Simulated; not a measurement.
## Collinear magnetic orders of MnPt3

Wanted: the moments of MnPt3 and the energy of each order that was tried.

Calculated with an electronic-structure code; PBE; plane-wave spin-polarised DFT, collinear, PAW, self-consistent single point; PAW set soft_1.

This is a report of a sequence of runs, with most program output left out.

## (1) Starting point

Symmetry: Pm-3m, No. 221, cubic system. Conventional cell: a = 3.900 Å, b = 3.900 Å, c = 3.900 Å, α = 90.00°, β = 90.00°, γ = 90.00°. Nearest to Mn lie 12 Pt at 2.76 Å. Nearest to Pt lie 4 Mn at 2.76 Å and 8 Pt at 2.76 Å. Farther neighbours are not listed.

## (2) Order 1, typed as ferro +

The first start has every moment pointing the same way.

Contents of input.yaml:

```yaml
crystal:
  lattice:
    - [3.9, 0.0, 0.0]
    - [0.0, 3.9, 0.0]
    - [0.0, 0.0, 3.9]
  atoms:
    - { symbol: Mn, position: [0.0, 0.0, 0.0], spin: 3.5 }
    - { symbol: Pt, position: [0.0, 0.5, 0.5] }
    - { symbol: Pt, position: [0.5, 0.0, 0.5] }
    - { symbol: Pt, position: [0.5, 0.5, 0.0] }
magnetization:
  spin_polarized: true
kpoints:
  mp_grid: { grid: [8, 8, 8] }
hamiltonian:
  xc: pbe
  pseudopotentials: { kind: paw, paw: { folder: soft_1 } }
scf:
  occupations: { method: fermi_dirac, width: 0.05 }
  lower_state_search: "off"
checkpoint:
  write: ground.run
  compress: false
  write_wavefunctions: false
  write_every: 100000
```

Run with:

```sh
$ dft run input.yaml --threads 4 --pin off --max-ram 8192MiB --backend cpu --events-out ev --progress --plain --runs-dir out
```

Elapsed: 2.9 s, on 4 threads of Intel Xeon 6975P-C (Granite Rapids), shared host; peak memory 0.45 GiB; 7.6 s of CPU time.

Site moment by atom:

| atom | site moment (μB) |
| --- | --- |
| Mn1 | 3.76 |
| Pt2 | 0.15 |
| Pt3 | 0.15 |
| Pt4 | 0.15 |

The run ends ferromagnetic, with moments up to 3.76 μB.

## (3) Start 2: antiferro q=(0,1/2,1/2) +−

Wavevectors q are in fractions of the reciprocal vectors of the first cell as typed.

Now an order with opposed moments, at the same cutoff and smearing.

This order needs a doubled cell of 8 atoms.

input.yaml, the sections that differ from step 2:

```yaml
crystal:
  lattice:
    - [3.9, 0.0, 0.0]
    - [0.0, 7.8, 0.0]
    - [0.0, 3.9, 3.9]
  atoms:
    - { symbol: Mn, position: [0.0, 0.0, 0.0], spin: 3.5 }
    - { symbol: Mn, position: [0.0, 0.5, 0.0], spin: -3.5 }
    - { symbol: Pt, position: [0.0, 0.0, 0.5] }
    - { symbol: Pt, position: [0.0, 0.5, 0.5] }
    - { symbol: Pt, position: [0.5, 0.75, 0.5] }
    - { symbol: Pt, position: [0.5, 0.25, 0.5] }
    - { symbol: Pt, position: [0.5, 0.25, 0.0] }
    - { symbol: Pt, position: [0.5, 0.75, 0.0] }
kpoints:
  mp_grid: { grid: [8, 4, 8] }
output:
  write_density: true
  write_potential: true
  elf: true
  volumetric_format: npy
# magnetization, hamiltonian, scf, checkpoint: as in step 2
```

Run time: 6.8 s. Hardware: 4 threads; peak memory 0.9 GiB.

Site moment by atom:

| atom | site moment (μB) |
| --- | --- |
| Mn1 | 3.74 |
| Mn2 | -3.74 |
| Pt3 | 0.00 |
| Pt4 | 0.00 |
| Pt5 | 0.00 |
| Pt6 | 0.00 |
| Pt7 | 0.00 |
| Pt8 | 0.00 |

The run ends antiferromagnetic, with moments up to 3.74 μB, 6.48 meV an atom above the first run in free energy.

## (4) Run 3 (antiferro q=(0,0,1/2) +−)

A self-consistent run from these starting moments shows which magnetic state they lead to.

This order needs a doubled cell of 8 atoms.

This run holds the same structure in another cell (b 7.800 → 3.900 Å, c 5.515 → 7.800 Å, α 45.0 → 90.0°).

input.yaml, the sections that differ from step 3:

```yaml
crystal:
  lattice:
    - [3.9, 0.0, 0.0]
    - [0.0, 3.9, 0.0]
    - [0.0, 0.0, 7.8]
  atoms:
    - { symbol: Mn, position: [0.0, 0.0, 0.0], spin: 3.5 }
    - { symbol: Mn, position: [0.0, 0.0, 0.5], spin: -3.5 }
    - { symbol: Pt, position: [0.0, 0.5, 0.25] }
    - { symbol: Pt, position: [0.0, 0.5, 0.75] }
    - { symbol: Pt, position: [0.5, 0.0, 0.25] }
    - { symbol: Pt, position: [0.5, 0.0, 0.75] }
    - { symbol: Pt, position: [0.5, 0.5, 0.0] }
    - { symbol: Pt, position: [0.5, 0.5, 0.5] }
kpoints:
  mp_grid: { grid: [8, 8, 4] }
# magnetization, hamiltonian, scf, checkpoint: as in step 3
# output: removed
```

The job ended after 4.6 s (4 threads; peak memory 0.88 GiB; 17 s of CPU time).

Site moment by atom:

| atom | site moment (μB) |
| --- | --- |
| Mn1 | 3.74 |
| Mn2 | -3.74 |
| Pt3 | 0.00 |
| Pt4 | 0.00 |
| Pt5 | 0.00 |
| Pt6 | 0.00 |
| Pt7 | 0.04 |
| Pt8 | -0.04 |

The run ends antiferromagnetic, with moments up to 3.74 μB, 9.44 meV an atom above the first run in free energy.

## (5) Start 4: antiferro q=(1/2,1/2,1/2) +−

The cell is doubled to 8 atoms to hold this order.

This run holds the same structure in another cell (a 3.900 → 7.800 Å, b 3.900 → 5.515 Å, c 7.800 → 5.515 Å, α 90.0 → 60.0°, β 90.0 → 45.0°, γ 90.0 → 45.0°).

input.yaml, the sections that differ from step 4:

```yaml
crystal:
  lattice:
    - [7.8, 0.0, 0.0]
    - [3.9, 3.9, 0.0]
    - [3.9, 0.0, 3.9]
  atoms:
    - { symbol: Mn, position: [0.0, 0.0, 0.0], spin: 3.5 }
    - { symbol: Mn, position: [0.5, 0.0, 0.0], spin: -3.5 }
    - { symbol: Pt, position: [0.5, 0.5, 0.5] }
    - { symbol: Pt, position: [0.0, 0.5, 0.5] }
    - { symbol: Pt, position: [0.0, 0.0, 0.5] }
    - { symbol: Pt, position: [0.5, 0.0, 0.5] }
    - { symbol: Pt, position: [0.0, 0.5, 0.0] }
    - { symbol: Pt, position: [0.5, 0.5, 0.0] }
kpoints:
  mp_grid: { grid: [4, 8, 8] }
# magnetization, hamiltonian, scf, checkpoint: as in step 4
```

Wall time 2.1 s (4 threads); peak memory 0.72 GiB; 7.4 s of CPU time.

The run ends antiferromagnetic, with moments up to 3.72 μB, 51.0 meV an atom above the first run in free energy.

## (6) Energies of the orders

Lowest of the starts tried; no proof of the ground state. Ranking, by row:

| typed order | final state | order kept | energy over the lowest (meV an atom) | energy (meV a magnetic atom) | largest moment (μB) | net moment (μB a cell) | atoms |
| --- | --- | --- | --- | --- | --- | --- | --- |
| ferro + | ferromagnetic | yes | 0 | 0 | 3.762 | 4.206 | 4 |
| antiferro q=(0,1/2,1/2) +- | antiferromagnetic | yes | 6.477 | 25.91 | 3.738 | 0 | 8 |
| antiferro q=(0,0,1/2) +- | antiferromagnetic | yes | 9.442 | 37.77 | 3.736 | 0 | 8 |
| antiferro q=(1/2,1/2,1/2) +- | antiferromagnetic | yes | 50.97 | 203.9 | 3.724 | 0 | 8 |

## (7) Do the couplings give these energies?

Couplings from a run on the lowest state (constrained moments), the nearest shells, then any above a tenth of the largest J:

| pair | distance (Å) | mean J (meV) | range within the shell (meV) |
| --- | --- | --- | --- |
| Mn–Mn | 3.90 | 10.0 | 0 |
| Mn–Mn | 5.52 | -1.91 | 0 |
| Mn–Mn | 6.75 | 2.08 | 0 |
| Mn–Mn | 7.80 | -1.31 | 0 |
| Mn–Mn | 8.72 | -0.0186 | 0 |
| Mn–Mn | 9.55 | 0.0565 | 0 |

With E = −Σ J e·e over ordered pairs, summed pair by pair out to 11.03 Å, the orders cost (meV a magnetic atom):

| typed order | self-consistent | from the couplings |
| --- | --- | --- |
| ferro + | 0.0 | 0.0 |
| antiferro q=(0,1/2,1/2) +- | 25.9 | 51.0 |
| antiferro q=(0,0,1/2) +- | 37.8 | 44.4 |
| antiferro q=(1/2,1/2,1/2) +- | 203.9 | 152.9 |

## (8) Summary of results

| Property | Result |
| --- | --- |
| lowest state found | ferromagnetic (typed ferro +) |
| largest site moment in that state | 3.76 μB |
| net moment a cell in that state | 4.21 μB |
| next state | antiferromagnetic, 25.9 meV a magnetic atom higher |

Of the runs that finished, the ferromagnetic state from the start «ferro +» lies lowest, with moments up to 3.76 μB, 26 meV a magnetic atom below the next, an antiferromagnetic state. The moments on Mn change by no more than 2 % between the orders, so they keep their size. The couplings rank the orders otherwise than the self-consistent runs; why was not tested.

**Limits.** Only free energies at a smearing of 0.05 eV are compared; with states at the Fermi level the differences shift at zero width. Only 4 distinct collinear end states were compared; further patterns, canted and longer-period orders are not in the ranking. The cell is a database entry; whether it is the phase that this substance takes at low temperature was not checked, so the results belong to this structure alone. The program's own search for lower states was off in the run that this rests on.

[Logs and program files are shortened in this print: banners, set-up blocks, solver, clock and traceback lines can be left out without a mark of their own.]

[Logs are printed without paths, hosts, clocks, repeated set-up lines and the standing remarks that a program may print on its own settings, such as how far it seeks lower states.]

[Hosts, paths, dates, database ids (printed as entryN), source tags and the programs' standing remarks are cut or masked in the printed files.]

[Where a cell is said to come from a database of computed structures, the database is the Materials Project.]
